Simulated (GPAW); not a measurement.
# Calculated records

```
How BP absorbs and reflects light
1.0
     0.00000    2.26900    2.26900
     2.26900    0.00000    2.26900
     2.26900    2.26900    0.00000
P B
1 1
Direct
  0.75000 0.75000 0.75000
  0.00000 0.00000 0.00000
# method: DFT, LDA, plane-wave PAW (GPAW data sets), scalar-relativistic, RPA, optical limit
# program: GPAW 26.7.0
# settings: response mesh 13×13×13, line width 0.15 eV, local field cutoff 50 eV, cutoff 500 eV, RPA kernel
# cost: 1 run, 9.3 s in all on 1 thread of Intel Xeon at 2.50GHz (Skylake/Cascade Lake), shared host (the runs of this entry)
# notes: Excitons and phonon-assisted transitions are missing; LDA gaps are as a rule too small, which pulls the onset down and ε∞ up. Distinct maxima of Im ε, read by a parabola through the highest points, lie at 5.69 eV (30), 6.54 eV (24) and 8.84 eV (6.5).
# electronic dielectric constant ε∞, mean over x, y and z (by symmetry where fewer were run) (RPA): 9.08
# main peak of Im epsilon, first axis: 5.69 eV
```

[Machine, clock and banner lines and Python warnings are left out of the logs.]

[Logs are printed without paths, hosts, clocks, repeated set-up lines and the standing remarks that a program may print on its own settings, such as how far it seeks lower states.]

[Hosts, paths, dates, database ids (printed as entryN), source tags and the programs' standing remarks are cut or masked in the printed files.]
